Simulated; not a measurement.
# Moving the knobs of a GW run on SbSI (Pna2_1)

Aim: change settings of a G0W0 run on SbSI (Pna2_1) and see what moves.

Main program and level: unnamed code; G0W0 on LDA, plane waves, PAW.

## 1. Starting point

The structure is orthorhombic, space group Pna2_1 (No. 33). Conventional cell: a = 9.151 Å, b = 10.703 Å, c = 4.143 Å, α = 90.00°, β = 90.00°, γ = 90.00°. Sb has 3 S at 2.49 to 2.78 Å and 2 I at 3.07 to 3.18 Å nearest. Nearest to S lie 3 Sb at 2.49 to 2.78 Å. Nearest to I lie 2 Sb at 3.07 to 3.18 Å. Farther neighbours and most contacts between anions are not listed.

The cell and positions are those that the Materials Project relaxed with its own functionals (PBE, PBE+U or r2SCAN), kept fixed. Spin-orbit coupling is left out unless a step names it. The default PAW set here is soft_2. Its files were made with PBE.

## 2. The base run: 2×2×4 mesh, 921 empty bands, screening to 100 eV

Now the one-shot GW correction: screening in the RPA, then the self-energy of the levels asked for.

The input, input.yaml:

```yaml
crystal:
  lattice:
    - [9.150549, 0.0, 0.0]
    - [0.0, 10.702902, 0.0]
    - [0.0, 0.0, 4.14322]
  atoms:
    - { symbol: Sb, position: [0.604376, 0.377816, 0.281016] }
    - { symbol: Sb, position: [0.395624, 0.622184, 0.781016] }
    - { symbol: Sb, position: [0.895624, 0.877816, 0.781016] }
    - { symbol: Sb, position: [0.104376, 0.122184, 0.281016] }
    - { symbol: S, position: [0.350023, 0.459803, 0.267326] }
    - { symbol: S, position: [0.649977, 0.540197, 0.767326] }
    - { symbol: S, position: [0.149977, 0.959803, 0.767326] }
    - { symbol: S, position: [0.850023, 0.040197, 0.267326] }
    - { symbol: I, position: [0.009848, 0.68223, 0.260958] }
    - { symbol: I, position: [0.990152, 0.31777, 0.760958] }
    - { symbol: I, position: [0.490152, 0.18223, 0.760958] }
    - { symbol: I, position: [0.509848, 0.81777, 0.260958] }
kpoints:
  mp_grid: { grid: [2, 2, 4] }
hamiltonian:
  xc: lda
scf:
  occupations: { method: fixed }
gw:
  n_empty_bands: 921
  ecut_chi: 100.0
  qp_bands: [v4, c4]
  qp_kpoints: band_edges
  screening: { model: contour_deformation }
```

Launch:

```sh
$ dft run input.yaml --threads 24 --pin off --max-ram 82944MiB --backend cuda --events-out ev --progress --plain --runs-dir out --devices 1 --max-vram 78GiB
```

Numbers of over 12 decimals in the logs are rounded to 6 here.

What it wrote:

```text
GPUs: using 1 of 1 available (devices: 1).
Engine: dft, aarch64-unknown-linux-gnu
Pseudopotentials: kind: paw
Pseudopotential: Sb, paw, valence charge 15, recommended cutoff 420 eV (normal), Sb.paw
Pseudopotential: S, paw, valence charge 6, recommended cutoff 420 eV (normal), S.paw
Pseudopotential: I, paw, valence charge 17, recommended cutoff 420 eV (normal), I.paw
Functional definition: SPW92
  exchange = slater_x
  correlation = pw_c
[...]
Crystal: 12 atoms, lattice volume = 405.776 Å³
Basis set: ecut = 420 eV, 7949 PW (Γ)
Bands: 92, of which v1, the nominal top of the filled ones, is band 76 counted from 1 (75 counted from 0)
Symmetry: 4 space group operations
Space group: Pna21 (ITA 33), of the structure as read, at distance tolerance 7.4e-5 Å
k-points: 12 of 16 (time reversal used)
Non-local potential: Sb, projectors of the file, l = 0: 2, l = 1: 2, l = 2: 2, l = 3: 2
Non-local potential: S, projectors of the file, l = 0: 2, l = 1: 2, l = 2: 2
Non-local potential: I, projectors of the file, l = 0: 2, l = 1: 2, l = 2: 2, l = 3: 2
PAW form: soft (Blöchl's): semilocal exchange-correlation on the pseudo side does not see the compensation charge
PAW frozen core: Sb, regenerated for the run's functional, and the local potential with it (the file was generated under x = pbe(κ = 0.804, μ = 0.219515), c = pbe(β = 0.066725))
PAW frozen core: S, regenerated for the run's functional, and the local potential with it (the file was generated under x = pbe(κ = 0.804, μ = 0.219515), c = pbe(β = 0.066725))
PAW frozen core: I, regenerated for the run's functional, and the local potential with it (the file was generated under x = pbe(κ = 0.804, μ = 0.219515), c = pbe(β = 0.066725))
PAW one-centre angular grid: Sb, 590 points (default); XC on 64 Gauss nodes
PAW one-centre angular grid: S, 110 points (default); XC on 64 Gauss nodes
PAW one-centre angular grid: I, 590 points (default); XC on 64 Gauss nodes
Initial density: superposition of atomic densities (neutral atoms: chi_scale 0, normalization atom), corrected by the library's trained network
Initial wavefunctions: pseudopotential atomic-orbital guess
[...]
Functional: x = slater, c = lda
SCF iter   1: F=—  HF=-58248.107468 eV  |F-HF|=—  |Δ(HF+E_count)|=         —  Δρ=5.38e-3  dr2=1.19e-1  ethr=1.77e-3  ⟨swp⟩=5.2  Hψ=3619  notcnv=0  defer=161
preconditioner: auto → Resta (q_TF=auto, 2.316 Å⁻¹)  ε∞=4.2  [insulator: Δε(μ)=1.591 eV  Ē_g=8.726 eV  n_scr=82 (ndim 8)  ℏωp=15.6 eV  f_vac=0.065  ε∞_Penn≈4.2]
SCF iter   2: F=—  HF=-58248.073312 eV  |F-HF|=—  |Δ(HF+E_count)|=   3.42e-2  Δρ=2.70e-3  dr2=1.46e-2  ethr=7.82e-5  ⟨swp⟩=2.2  Hψ=1959  notcnv=0  defer=168
SCF iter   3: F=—  HF=-58248.069725 eV  |F-HF|=—  |Δ(HF+E_count)|=   3.59e-3  Δρ=7.44e-4  dr2=2.28e-3  ethr=9.60e-6  ⟨swp⟩=2.3  Hψ=1699  notcnv=0  defer=166
SCF iter   4: F=—  HF=-58248.069466 eV  |F-HF|=—  |Δ(HF+E_count)|=   2.60e-4  Δρ=1.95e-4  dr2=1.91e-4  ethr=1.50e-6  ⟨swp⟩=2.0  Hψ=1270  notcnv=0  defer=166
SCF iter   5: F=—  HF=-58248.069486 eV  |F-HF|=—  |Δ(HF+E_count)|=   2.01e-5  Δρ=4.04e-5  dr2=1.29e-5  ethr=1.26e-7  ⟨swp⟩=2.4  Hψ=1562  notcnv=0  defer=161
SCF iter   6: F=—  HF=-58248.069487 eV  |F-HF|=—  |Δ(HF+E_count)|=   1.26e-6  Δρ=1.56e-5  dr2=1.64e-6  ethr=8.50e-9  ⟨swp⟩=2.0  Hψ=1664  notcnv=0  defer=150
SCF iter   7: F=—  HF=-58248.069487 eV  |F-HF|=—  |Δ(HF+E_count)|=   2.04e-7  Δρ=3.54e-6  dr2=1.11e-7  ethr=1.08e-9  ⟨swp⟩=2.0  Hψ=1664  notcnv=0  defer=150
SCF iter   8: F=-58248.069487 eV  HF=-58248.069487 eV  |F-HF|=7.20e-10  |Δ(HF+E_count)|=  1.24e-10  Δρ=9.26e-7  dr2=6.82e-9  ethr=6.58e-11  ⟨swp⟩=15.5  Hψ=5062  notcnv=0
SCF 1 converged in 8 iterations: F = -58248.069487 eV  dr2 = 6.82e-9
[...]
NSCF: frozen V_eff on 12 k-points
[...]
SCF converged after 8 iterations
[...]
3    80      7.0201    -9.1802    -3.6379   -13.3228  0.7544     7.5302     7.5248  root
     4    73      4.4698   -16.8680     1.6075   -14.9524  0.7272     4.1594     4.1618  root
     4    74      4.4698   -16.8680     1.6075   -14.9524  0.7272     4.1594     4.1618  root
     4    75      4.5268   -16.6955     1.4472   -14.9601  0.7304     4.2368     4.2387  root
     4    76      4.5268   -16.6955     1.4472   -14.9601  0.7304     4.2368     4.2387  root
     4    77      7.1132    -9.4814    -3.5841   -13.5525  0.7537     7.6052     7.6002  root
     4    78      7.1132    -9.4814    -3.5841   -13.5525  0.7537     7.6052     7.6002  root
     4    79      7.3872   -10.0268    -3.5883   -14.1380  0.7499     7.9162     7.9101  root
[...]
11    77      7.3528    -9.3503    -3.6095   -13.4586  0.7529     7.8570     7.8516  root
    11    78      7.3528    -9.3503    -3.6095   -13.4586  0.7529     7.8570     7.8516  root
    11    79      7.4092    -9.3569    -3.6279   -13.4842  0.7521     7.9141     7.9085  root
    11    80      7.4092    -9.3569    -3.6279   -13.4842  0.7521     7.9141     7.9085  root
```

It took 47 s on 1 × NVIDIA GB200 (shared by 2 runs) with 24 threads of Arm Neoverse V2, shared host; peak memory 4.8 GiB.

This step gave:

- bands summed: 997
- RPA ε∞ on this mesh (eigenvalues): 5.161, 8.072, 12.29
- plane waves in the screening matrix: 929
- q-points in the mesh: 16
- G0W0 gap on the mesh: 2.459 eV
- k of the valence top: 0, 0, 0.25
- k of the conduction bottom: -0.5, -0.5, 0
- starting gap on the mesh: 1.633 eV
- Z at the valence top: 0.7333
- Z at the conduction bottom: 0.7653
- least direct G0W0 gap on the computed points: 2.514 eV

The gap on the mesh goes from 1.63 eV to 2.46 eV, a correction of +0.83 eV, though a band edge has moved to another state.

## 3. Variant: norm-conserving files, smooth pair densities

This step: G0W0 on LDA, plane waves, norm-conserving pseudopotentials.

input.yaml: that of step 2 with these lines changed.

```diff
@@ -22,2 +22,3 @@
   xc: lda
+  pseudopotentials: { kind: nc }
 scf:
@@ -25,4 +26,4 @@
 gw:
-  n_empty_bands: 921
-  ecut_chi: 100.0
+  n_empty_bands: 659
+  ecut_chi: 80
   qp_bands: [v4, c4]
@@ -30 +31,2 @@
   screening: { model: contour_deformation }
+  pair_densities: pseudo
```

What it wrote:

```text
GPUs: using 1 of 1 available (devices: 1).
[...]
Crystal: 12 atoms, lattice volume = 405.776 Å³
Basis set: ecut = 1142.878222 eV, 35655 PW (Γ)
Bands: 68, of which v1, the nominal top of the filled ones, is band 56 counted from 1 (55 counted from 0)
[... 1 set-up line as in the run before ...]
[...]
k-points: 12 of 16 (time reversal used)
[...]
SCF iter   1: F=—  HF=-12497.379392 eV  |F-HF|=—  |Δ(HF+E_count)|=         —  Δρ=2.37e-2  dr2=4.36e0  ethr=3.10e-3  ⟨swp⟩=5.5  Hψ=3082  notcnv=0  defer=83
[...]
SCF iter   9: F=-12496.314015 eV  HF=-12496.314015 eV  |F-HF|=1.49e-8  |Δ(HF+E_count)|=   4.76e-8  Δρ=3.02e-6  dr2=2.56e-8  ethr=8.93e-11  ⟨swp⟩=14.8  Hψ=4348  notcnv=0
SCF 1 converged in 9 iterations: F = -12496.314015 eV  dr2 = 2.56e-8
[...]
NSCF: frozen V_eff on 12 k-points
[...]
G₀W₀ screening: q 1/12
[... further progress lines ...]
SCF converged after 9 iterations
Free energy (F): -12496.314015 eV
[...]
Internal energy: -12496.314015 eV  (E = F + TS)
E sigma→0 (E₀):  -12496.314015 eV
Fermi energy:    4.091751 eV
[...]
3    60      6.3444    -7.7469    -3.2292   -11.1691  0.7535     6.5382     6.5375  root
     4    53      3.8013   -14.2497     1.8159   -11.9160  0.7254     3.2764     3.2836  root
     4    54      3.8013   -14.2497     1.8159   -11.9160  0.7254     3.2764     3.2836  root
     4    55      3.8603   -14.2603     1.6866   -12.0445  0.7287     3.3240     3.3312  root
     4    56      3.8603   -14.2603     1.6866   -12.0445  0.7287     3.3240     3.3312  root
     4    57      6.4363    -7.7328    -3.2069   -11.1204  0.7524     6.6177     6.6170  root
     4    58      6.4363    -7.7328    -3.2069   -11.1204  0.7524     6.6177     6.6170  root
     4    59      6.7149    -8.2383    -3.1159   -11.5195  0.7484     6.8807     6.8802  root
[...]
11    57      6.6802    -7.7269    -3.2099   -11.1195  0.7516     6.8635     6.8628  root
    11    58      6.6802    -7.7269    -3.2099   -11.1195  0.7516     6.8635     6.8628  root
    11    59      6.7372    -7.7179    -3.2256   -11.1270  0.7508     6.9214     6.9208  root
    11    60      6.7372    -7.7179    -3.2256   -11.1270  0.7508     6.9214     6.9208  root
```

Run time: 38 s. Hardware: 1 × NVIDIA GB200 (shared by 2 runs) with 24 threads; peak memory 11 GiB.

The G0W0 gap on the mesh is 2.337 eV.

Against the base:

```
              setting         base          variant
                files  default PAW  norm-conserving
          empty bands          921              659
screening cutoff (eV)        100.0               80
       pair densities            -           pseudo
```

```
                                    quantity  variant   base
                    starting gap on the mesh    1.622  1.633
                        G0W0 gap on the mesh    2.337  2.459
least direct G0W0 gap on the computed points    2.394  2.514
                        Z at the valence top    0.731  0.733
                  Z at the conduction bottom    0.764  0.765
```

## 4. Variant: larger pair-density box

This step: G0W0 on LDA, plane waves, PAW.

input.yaml: that of step 3 with these lines changed.

```diff
@@ -22,3 +22,2 @@
   xc: lda
-  pseudopotentials: { kind: nc }
 scf:
@@ -26,4 +25,4 @@
 gw:
-  n_empty_bands: 659
-  ecut_chi: 80
+  n_empty_bands: 921
+  ecut_chi: 100
   qp_bands: [v4, c4]
@@ -31,2 +30,2 @@
   screening: { model: contour_deformation }
-  pair_densities: pseudo
+  ecutfock_ratio: 2
```

What it wrote:

```text
GPUs: using 1 of 1 available (devices: 1).
[...]
Crystal: 12 atoms, lattice volume = 405.776 Å³
Basis set: ecut = 420 eV, 7949 PW (Γ)
Bands: 92, of which v1, the nominal top of the filled ones, is band 76 counted from 1 (75 counted from 0)
[... 1 set-up line as in the run before ...]
[...]
k-points: 12 of 16 (time reversal used)
[...]
SCF iter   1: F=—  HF=-58248.107468 eV  |F-HF|=—  |Δ(HF+E_count)|=         —  Δρ=5.38e-3  dr2=1.19e-1  ethr=1.77e-3  ⟨swp⟩=5.2  Hψ=3619  notcnv=0  defer=161
[...]
SCF iter   8: F=-58248.069487 eV  HF=-58248.069487 eV  |F-HF|=7.20e-10  |Δ(HF+E_count)|=  1.24e-10  Δρ=9.26e-7  dr2=6.82e-9  ethr=6.58e-11  ⟨swp⟩=15.5  Hψ=5062  notcnv=0
SCF 1 converged in 8 iterations: F = -58248.069487 eV  dr2 = 6.82e-9
[...]
SCF converged after 8 iterations
[...]
3    80      7.0201    -9.1802    -3.6380   -13.3228  0.7544     7.5302     7.5248  root
     4    73      4.4698   -16.8680     1.6075   -14.9524  0.7272     4.1594     4.1618  root
     4    74      4.4698   -16.8680     1.6075   -14.9524  0.7272     4.1594     4.1618  root
     4    75      4.5268   -16.6955     1.4472   -14.9601  0.7304     4.2368     4.2387  root
     4    76      4.5268   -16.6955     1.4472   -14.9601  0.7304     4.2368     4.2387  root
     4    77      7.1132    -9.4814    -3.5841   -13.5525  0.7537     7.6052     7.6002  root
     4    78      7.1132    -9.4814    -3.5841   -13.5525  0.7537     7.6052     7.6002  root
     4    79      7.3872   -10.0268    -3.5883   -14.1380  0.7499     7.9162     7.9101  root
[...]
11    77      7.3528    -9.3503    -3.6095   -13.4586  0.7529     7.8570     7.8516  root
    11    78      7.3528    -9.3503    -3.6095   -13.4586  0.7529     7.8570     7.8516  root
    11    79      7.4092    -9.3569    -3.6279   -13.4842  0.7521     7.9141     7.9085  root
    11    80      7.4092    -9.3569    -3.6279   -13.4842  0.7521     7.9141     7.9085  root
```

Wall time 44 s (1 × NVIDIA GB200 (shared by 2 runs) with 24 threads); peak memory 4.7 GiB.

The G0W0 gap on the mesh is 2.459 eV.

Against the base:

```
       setting  base  variant
ecutfock ratio     -        2
```

```
                                    quantity  variant   base
                    starting gap on the mesh    1.633  1.633
                        G0W0 gap on the mesh    2.459  2.459
least direct G0W0 gap on the computed points    2.514  2.514
                        Z at the valence top    0.733  0.733
                  Z at the conduction bottom    0.765  0.765
```

## 5. Outcome

```yaml
base: 2.46 eV, 47 s
norm_conserving_files_smooth_pair_densities: 2.34 eV, 38 s
larger_pair_density_box: 2.46 eV, 44 s
```

In words: Norm-conserving files, smooth pair densities: the gap moves by −0.12 eV (the plane-wave cutoff goes from 420 to 1142.88 eV). The variant differs from the base in files, empty bands, screening cutoff and pair densities together, so the change can't be laid to one of them. Larger pair-density box: the gap moves by +0.00 eV. All runs here use a coarse mesh and modest cutoffs; they test settings and are not final values. The 2×2×4 mesh is coarse for this cell (its supercell is 17 Å along the shortest edge). The RPA ε∞ on it, from the LDA start, is 5.16, 8.07 and 12.29; such meshes misread the long-range screening, most where the gap is narrow. The many-body steps are scalar-relativistic: spin-orbit coupling is not in them.

[Paths, hosts, dates, memory and timing lines, banners, echoed tables and standing remarks are left out of the program output.]

[Logs are printed without paths, hosts, clocks, repeated set-up lines and the standing remarks that a program may print on its own settings, such as how far it seeks lower states.]

[Runs of the session that timed out or met a known fault of the program may be left out.]

[Cells called generated may have been cut or substituted from an entry of the Crystallography Open Database or the Materials Project.]

[Hosts, paths, dates, database ids (printed as entryN), source tags and the programs' standing remarks are cut or masked in the printed files.]
